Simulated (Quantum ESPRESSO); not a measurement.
# BP: the gap against the share of exact exchange

How does the gap of BP depend on the share of exact exchange in a hybrid functional?

Method: DFT PBE, scalar-relativistic, plane waves, PseudoDojo norm-conserving pseudopotentials, table sr-pbe-0.4.1-standard, in the first sound run; inputs show where later runs differ, in Quantum ESPRESSO 7.5.

## 1. The structure

Symmetry: F-43m, No. 216, cubic system. Conventional cell: a = 4.538 Å, b = 4.538 Å, c = 4.538 Å, α = 90.00°, β = 90.00°, γ = 90.00°. Nearest to B lie 4 P at 1.97 Å. Nearest to P lie 4 B at 1.97 Å. Farther neighbours are not listed.

## 2. Ground state

The semilocal ground state, on a finer mesh, as the point of departure.

scf.in

```
&control
   calculation = 'scf'
   prefix = 'x'
   outdir = './tmp'
   pseudo_dir = './pseudo'
   tprnfor = .true.
   tstress = .true.
/
&system
   ibrav = 0
   nat = 2
   ntyp = 2
   ecutwfc = 76.0
   occupations = 'fixed'
   nbnd = 6
/
&electrons
   conv_thr = 1.0d-12
   mixing_beta = 0.7
   electron_maxstep = 100
/
ATOMIC_SPECIES
 B      10.8100  B.upf
 P      30.9738  P.upf
CELL_PARAMETERS angstrom
     0.000000000    2.269000000    2.269000000
     2.269000000    0.000000000    2.269000000
     2.269000000    2.269000000    0.000000000
ATOMIC_POSITIONS crystal
 B      0.000000000   0.000000000   0.000000000
 P      0.750000000   0.750000000   0.750000000
K_POINTS automatic
 10 10 10 0 0 0
```

Started as:

```sh
$ OMP_NUM_THREADS=1 mpirun -n 8 pw.x -nk 8 -in scf.in > scf.out
```

The log of the run:

```text
Program PWSCF v.7.5

     This program is part of the open-source Quantum ESPRESSO suite
     for quantum simulation of materials; please cite
         "P. Giannozzi et al., J. Phys.:Condens. Matter 21 395502 (2009);
         "P. Giannozzi et al., J. Phys.:Condens. Matter 29 465901 (2017);
         "P. Giannozzi et al., J. Chem. Phys. 152 154105 (2020);
     in publications or presentations arising from this work. More details at

     Message from routine setup:
     using ibrav=0 with symmetry is DISCOURAGED, use correct ibrav instead

     G-vector sticks info
     --------------------
     sticks:   dense  smooth     PW     G-vecs:    dense   smooth      PW
     Sum         769     769    241                14163    14163    2421

     Using Slab Decomposition

     bravais-lattice index     =            0
     lattice parameter (alat)  =       6.0638  a.u.
     unit-cell volume          =     157.6631 (a.u.)^3
     number of atoms/cell      =            2
     number of atomic types    =            2
     number of electrons       =         8.00
     number of Kohn-Sham states=            6
     kinetic-energy cutoff     =      76.0000  Ry
     charge density cutoff     =     304.0000  Ry
     scf convergence threshold =      1.0E-12
     mixing beta               =       0.7000
     number of iterations used =            8  plain     mixing
     Exchange-correlation= PBE
                           (   1   4   3   4   0   0   0)

     celldm(1)=   6.063849  celldm(2)=   0.000000  celldm(3)=   0.000000
     celldm(4)=   0.000000  celldm(5)=   0.000000  celldm(6)=   0.000000

     crystal axes: (cart. coord. in units of alat)
               a(1) = (   0.000000   0.707107   0.707107 )
               a(2) = (   0.707107   0.000000   0.707107 )
               a(3) = (   0.707107   0.707107   0.000000 )

     reciprocal axes: (cart. coord. in units 2 pi/alat)
               b(1) = ( -0.707107  0.707107  0.707107 )
               b(2) = (  0.707107 -0.707107  0.707107 )
               b(3) = (  0.707107  0.707107 -0.707107 )

     PseudoPot. # 1 for B  read from file:
     ./pseudo/B.upf
     Pseudo is Norm-conserving + core correction, Zval =  3.0
     Using radial grid of 1534 points,  4 beta functions with:
                l(1) =   0
                l(2) =   0
                l(3) =   1
                l(4) =   1

     PseudoPot. # 2 for P  read from file:
     ./pseudo/P.upf
     Pseudo is Norm-conserving + core correction, Zval =  5.0
     Using radial grid of 1298 points,  6 beta functions with:
                l(1) =   0
                l(2) =   0
                l(3) =   1
                l(4) =   1
                l(5) =   2
                l(6) =   2

     atomic species   valence    mass     pseudopotential
     B                 3.00    10.81000     B ( 1.00)
     P                 5.00    30.97380     P ( 1.00)

     24 Sym. Ops. (no inversion) found

   Cartesian axes

     site n.     atom                  positions (alat units)
         1        B      tau(   1) = (   0.0000000   0.0000000   0.0000000  )
         2        P      tau(   2) = (   1.0606602   1.0606602   1.0606602  )

     number of k points=    47
                       cart. coord. in units 2pi/alat
        k(    1) = (   0.0000000   0.0000000   0.0000000), wk =   0.0020000
        k(    2) = (   0.0707107   0.0707107  -0.0707107), wk =   0.0160000
        k(    3) = (   0.1414214   0.1414214  -0.1414214), wk =   0.0160000
        k(    4) = (   0.2121320   0.2121320  -0.2121320), wk =   0.0160000
        k(    5) = (   0.2828427   0.2828427  -0.2828427), wk =   0.0160000
        k(    6) = (  -0.3535534  -0.3535534   0.3535534), wk =   0.0080000
        k(    7) = (   0.1414214  -0.0000000   0.0000000), wk =   0.0120000
        k(    8) = (   0.2121320   0.0707107  -0.0707107), wk =   0.0480000
        k(    9) = (   0.2828427   0.1414214  -0.1414214), wk =   0.0480000
        k(   10) = (   0.3535534   0.2121320  -0.2121320), wk =   0.0480000
        k(   11) = (  -0.2828427  -0.4242641   0.4242641), wk =   0.0480000
        k(   12) = (  -0.2121320  -0.3535534   0.3535534), wk =   0.0480000
        k(   13) = (  -0.1414214  -0.2828427   0.2828427), wk =   0.0480000
        k(   14) = (  -0.0707107  -0.2121320   0.2121320), wk =   0.0480000
        k(   15) = (   0.0000000  -0.1414214   0.1414214), wk =   0.0240000
        k(   16) = (   0.2828427  -0.0000000   0.0000000), wk =   0.0120000
[...]
k(   40) = (   0.0000000  -0.2828427   0.4242641), wk =   0.0480000
        k(   41) = (  -0.1414214  -0.5656854   0.7071068), wk =   0.0480000
        k(   42) = (  -0.0707107  -0.4949747   0.6363961), wk =   0.0960000
        k(   43) = (  -0.0000000  -0.4242641   0.5656854), wk =   0.0480000
        k(   44) = (  -0.7071068   0.1414214   0.0000000), wk =   0.0240000
        k(   45) = (  -0.1414214  -0.4242641   0.7071068), wk =   0.0480000
        k(   46) = (  -0.0707107  -0.3535534   0.6363961), wk =   0.0480000
        k(   47) = (  -0.7071068   0.2828427   0.0000000), wk =   0.0240000

     Dense  grid:    14163 G-vectors     FFT dimensions: (  36,  36,  36)

     Initial potential from superposition of free atoms

     starting charge       7.9996, renormalised to       8.0000
     Starting wfcs are    8 randomized atomic wfcs

     per-process dynamical memory:    14.4 Mb

     Self-consistent Calculation

     iteration #  1     ecut=    76.00 Ry     beta= 0.70
     Davidson diagonalization with overlap
     ethr =  1.00E-02,  avg # of iterations =  4.3

     total energy              =     -19.76119043 Ry
     estimated scf accuracy    <       0.14502119 Ry

     iteration #  2     ecut=    76.00 Ry     beta= 0.70
     Davidson diagonalization with overlap
     ethr =  1.81E-03,  avg # of iterations =  2.0

     total energy              =     -19.79042460 Ry
     estimated scf accuracy    <       0.01930516 Ry

     iteration #  3     ecut=    76.00 Ry     beta= 0.70
     Davidson diagonalization with overlap
     ethr =  2.41E-04,  avg # of iterations =  2.1

     total energy              =     -19.79348934 Ry
     estimated scf accuracy    <       0.00047704 Ry

     iteration #  4     ecut=    76.00 Ry     beta= 0.70
     Davidson diagonalization with overlap
     ethr =  5.96E-06,  avg # of iterations =  6.2

     total energy              =     -19.79369529 Ry
     estimated scf accuracy    <       0.00015214 Ry

     iteration #  5     ecut=    76.00 Ry     beta= 0.70
     Davidson diagonalization with overlap
     ethr =  1.90E-06,  avg # of iterations =  2.3

     total energy              =     -19.79373485 Ry
     estimated scf accuracy    <       0.00000752 Ry

     iteration #  6     ecut=    76.00 Ry     beta= 0.70
     Davidson diagonalization with overlap
     ethr =  9.40E-08,  avg # of iterations =  1.9

     total energy              =     -19.79373648 Ry
     estimated scf accuracy    <       0.00000001 Ry

     iteration #  7     ecut=    76.00 Ry     beta= 0.70
     Davidson diagonalization with overlap
     ethr =  1.48E-10,  avg # of iterations =  6.0

     total energy              =     -19.79373657 Ry
     estimated scf accuracy    <          9.7E-09 Ry

     iteration #  8     ecut=    76.00 Ry     beta= 0.70
     Davidson diagonalization with overlap
     ethr =  1.21E-10,  avg # of iterations =  1.9

     total energy              =     -19.79373657 Ry
     estimated scf accuracy    <          2.8E-10 Ry

     iteration #  9     ecut=    76.00 Ry     beta= 0.70
     Davidson diagonalization with overlap
     ethr =  3.55E-12,  avg # of iterations =  4.3

     total energy              =     -19.79373657 Ry
     estimated scf accuracy    <          1.3E-10 Ry

     iteration # 10     ecut=    76.00 Ry     beta= 0.70
     Davidson diagonalization with overlap
     ethr =  1.61E-12,  avg # of iterations =  1.4

     total energy              =     -19.79373657 Ry
     estimated scf accuracy    <          9.0E-12 Ry

     iteration # 11     ecut=    76.00 Ry     beta= 0.70
     Davidson diagonalization with overlap
     ethr =  1.13E-13,  avg # of iterations =  3.4

     End of self-consistent calculation

          k = 0.0000 0.0000 0.0000 (  1807 PWs)   bands (ev):

    -6.2185   9.2400   9.2400   9.2400  12.6473  12.6473

          k = 0.0707 0.0707-0.0707 (  1783 PWs)   bands (ev):

    -6.0383   7.9406   8.9459   8.9459  13.0538  13.0547

          k = 0.1414 0.1414-0.1414 (  1781 PWs)   bands (ev):

    -5.5047   5.6004   8.3874   8.3874  13.2734  13.7711

          k = 0.2121 0.2121-0.2121 (  1775 PWs)   bands (ev):

    -4.6476   3.2411   7.8982   7.8982  13.1786  14.1000

          k = 0.2828 0.2828-0.2828 (  1763 PWs)   bands (ev):

    -3.5803   1.2206   7.5878   7.5878  13.0631  14.0321

          k =-0.3536-0.3536 0.3536 (  1772 PWs)   bands (ev):

    -2.8949   0.2106   7.4830   7.4830  13.0182  13.9575

          k = 0.1414-0.0000 0.0000 (  1780 PWs)   bands (ev):

    -5.9781   8.3984   8.3984   8.4516  12.2154  13.7523

          k = 0.2121 0.0707-0.0707 (  1775 PWs)   bands (ev):

    -5.5617   6.4064   7.7694   8.2337  12.3792  14.3631

          k = 0.2828 0.1414-0.1414 (  1769 PWs)   bands (ev):

    -4.8089   4.0822   7.3070   7.6585  12.8649  14.4853

          k = 0.3536 0.2121-0.2121 (  1770 PWs)   bands (ev):

    -3.7904   1.9463   7.0886   7.0908  13.0100  14.4286

          k =-0.2828-0.4243 0.4243 (  1760 PWs)   bands (ev):

    -2.8466   0.4763   6.6709   7.1343  13.0852  14.3689

          k =-0.2121-0.3536 0.3536 (  1767 PWs)   bands (ev):

    -3.0994   0.8371   6.4691   7.4190  13.2872  14.3984

          k =-0.1414-0.2828 0.2828 (  1771 PWs)   bands (ev):

    -4.1515   2.6230   6.5206   7.9009  13.5525  14.2013

          k =-0.0707-0.2121 0.2121 (  1777 PWs)   bands (ev):

    -5.0959   4.8530   6.8501   8.4907  13.7093  13.7555

          k = 0.0000-0.1414 0.1414 (  1771 PWs)   bands (ev):

    -5.7400   6.9754   7.5982   8.9724  13.1257  13.4634

          k = 0.2828-0.0000 0.0000 (  1784 PWs)   bands (ev):

    -5.2642   6.6311   7.0863   7.0863  11.4224  15.8271

          k = 0.3536 0.0707-0.0707 (  1764 PWs)   bands (ev):

[...]
k = 0.4243 0.1414-0.1414 (  1765 PWs)   bands (ev):

[...]
k =-0.2121-0.4950 0.4950 (  1768 PWs)   bands (ev):

[...]
k =-0.1414-0.4243 0.4243 (  1774 PWs)   bands (ev):

[...]
k =-0.0707-0.3536 0.3536 (  1768 PWs)   bands (ev):

[...]
k = 0.0000-0.2828 0.2828 (  1769 PWs)   bands (ev):

[...]
k = 0.4243 0.0000-0.0000 (  1744 PWs)   bands (ev):

[...]
k = 0.4950 0.0707-0.0707 (  1751 PWs)   bands (ev):

[...]
k =-0.1414-0.5657 0.5657 (  1764 PWs)   bands (ev):

[...]
k =-0.0707-0.4950 0.4950 (  1757 PWs)   bands (ev):

[...]
k =-0.0000-0.4243 0.4243 (  1778 PWs)   bands (ev):

[...]
k = 0.5657-0.0000 0.0000 (  1756 PWs)   bands (ev):

[...]
k =-0.0707-0.6364 0.6364 (  1748 PWs)   bands (ev):

[...]
k = 0.0000-0.5657 0.5657 (  1748 PWs)   bands (ev):

[...]
k =-0.7071 0.0000 0.0000 (  1756 PWs)   bands (ev):

[...]
k = 0.2828 0.1414 0.0000 (  1774 PWs)   bands (ev):

[...]
k = 0.3536 0.2121-0.0707 (  1770 PWs)   bands (ev):

[...]
k =-0.2828-0.4243 0.5657 (  1766 PWs)   bands (ev):

[...]
k =-0.2121-0.3536 0.4950 (  1764 PWs)   bands (ev):

[...]
k = 0.4243 0.1414-0.0000 (  1759 PWs)   bands (ev):

[...]
k =-0.2121-0.4950 0.6364 (  1760 PWs)   bands (ev):

[...]
k =-0.1414-0.4243 0.5657 (  1759 PWs)   bands (ev):

[...]
k =-0.0707-0.3536 0.4950 (  1763 PWs)   bands (ev):

[...]
k = 0.0000-0.2828 0.4243 (  1775 PWs)   bands (ev):

[...]
k =-0.1414-0.5657 0.7071 (  1758 PWs)   bands (ev):

[...]
k =-0.0707-0.4950 0.6364 (  1755 PWs)   bands (ev):

[...]
k =-0.0000-0.4243 0.5657 (  1757 PWs)   bands (ev):

    -1.4912   1.2820   2.9893   5.3617  12.5984  16.4628

          k =-0.7071 0.1414 0.0000 (  1750 PWs)   bands (ev):

    -1.2787   0.8103   4.5508   4.5923  11.6362  12.0546

          k =-0.1414-0.4243 0.7071 (  1751 PWs)   bands (ev):

    -1.9682   1.7485   3.5940   4.9455  13.8446  14.9371

          k =-0.0707-0.3536 0.6364 (  1762 PWs)   bands (ev):

    -1.4021   1.2585   3.3493   4.5743  14.1405  15.4426

          k =-0.7071 0.2828 0.0000 (  1760 PWs)   bands (ev):

    -1.1218   1.1202   3.7155   3.8837  13.8514  14.6551

     highest occupied, lowest unoccupied level (ev):     9.2400   10.4917

!    total energy              =     -19.79373657 Ry
     estimated scf accuracy    <          9.2E-13 Ry

     The total energy is the sum of the following terms:
     one-electron contribution =       6.57257204 Ry
     hartree contribution      =       1.26130023 Ry
     xc contribution           =      -6.64436929 Ry
     ewald contribution        =     -20.98323954 Ry

     convergence has been achieved in  11 iterations

     Forces acting on atoms (cartesian axes, Ry/au):

     atom    1 type  1   force =     0.00000000    0.00000000    0.00000000
     atom    2 type  2   force =     0.00000000   -0.00000000   -0.00000000

     Total force =     0.000000     Total SCF correction =     0.000000

     Computing stress (Cartesian axis) and pressure

          total   stress  (Ry/bohr**3)                   (kbar)     P=        9.85
   0.00006696   0.00000000   0.00000000            9.85        0.00        0.00
   0.00000000   0.00006696   0.00000000            0.00        9.85        0.00
   0.00000000   0.00000000   0.00006696            0.00        0.00        9.85

     Writing all to output data dir ./tmp/x.save/ :
     XML data file, charge density, pseudopotentials, collected wavefunctions

   JOB DONE.
```

Elapsed: 2.7 s, on 8 MPI ranks of AMD EPYC 7B13 (Zen 3), shared host; peak memory 0.08 GiB; 20 s of CPU time.

Numbers from this step:

```yaml
free_energy: -269.3075 eV
energy_per_atom: -134.6538 eV
volume_per_atom: 11.68 Å³
pressure: 0.985 GPa
gap_on_the_ground_state_mesh: 1.252 eV
```

At this level the gap is 1.25 eV on the k-mesh of the self-consistent run, which can miss the band edges.

(Part 1 of 3 ends here.)

[Launcher and loader lines and one remark on files are left out of these logs.]

[Logs are printed without paths, hosts, clocks, repeated set-up lines and the standing remarks that a program may print on its own settings, such as how far it seeks lower states.]

[Hosts, paths, dates, database ids (printed as entryN), source tags and the programs' standing remarks are cut or masked in the printed files.]
